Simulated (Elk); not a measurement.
An input for Elk 11.2.3 (patched build) (Be2C (Fm-3m)):

```
tasks
  185
  186
  187

xctype
  20

rgkmax
  8.5

gmaxvr
  18.0

lmaxapw
  10

lmaxo
  8

nxlo
  2

lorbcnd
  .true.

autolinengy
  .true.

tshift
  .false.

ngridk
  4 4 4

vkloff
  0.05 0.15 0.25

nempty
  10

swidth
  0.00551

scissor
  0.02814

gmaxrf
  2.5

wplot
  277 100 0
  0.0 0.5107

optcomp
  1 1
  2 2
  3 3

nvbse
  3

ncbse
  3

sppath
  './'

avec
  -0.0000000000 4.0912570598 4.0912570598
  4.0912570598 0.0000000000 4.0912570598
  4.0912570598 4.0912570598 -0.0000000000

atoms
  2
  'Be.in'
  2
  0.2500000000 0.2500000000 0.2500000000
  0.7500000000 0.7500000000 0.7500000000
  'C.in'
  1
  0.0000000000 0.0000000000 0.0000000000
```

The database entry behind the starting cell differs from later determinations by our own check (0.1 to 0.3 % short, probably kX units), so it need not match the best structure at ambient conditions.

```sh
OMP_NUM_THREADS=4 elk > log
```

Q: Estimate wall time and host memory on 4 threads of Arm Neoverse V1, shared host.

It took 37 s; on shared hardware allow 18 s to 74 s. Peak host memory was 0.11 GiB.

The matrix is small, so building the kernel's matrix elements and any screening outweighs its diagonalisation.

[Paths, hosts, dates, memory and timing lines, banners, echoed tables and standing remarks are left out of the program output.]

[Logs are printed without paths, hosts, clocks, repeated set-up lines and the standing remarks that a program may print on its own settings, such as how far it seeks lower states.]

[Runs of the session that timed out or met a known fault of the program may be left out.]

[Hosts, paths, dates, database ids (printed as entryN), source tags and the programs' standing remarks are cut or masked in the printed files.]
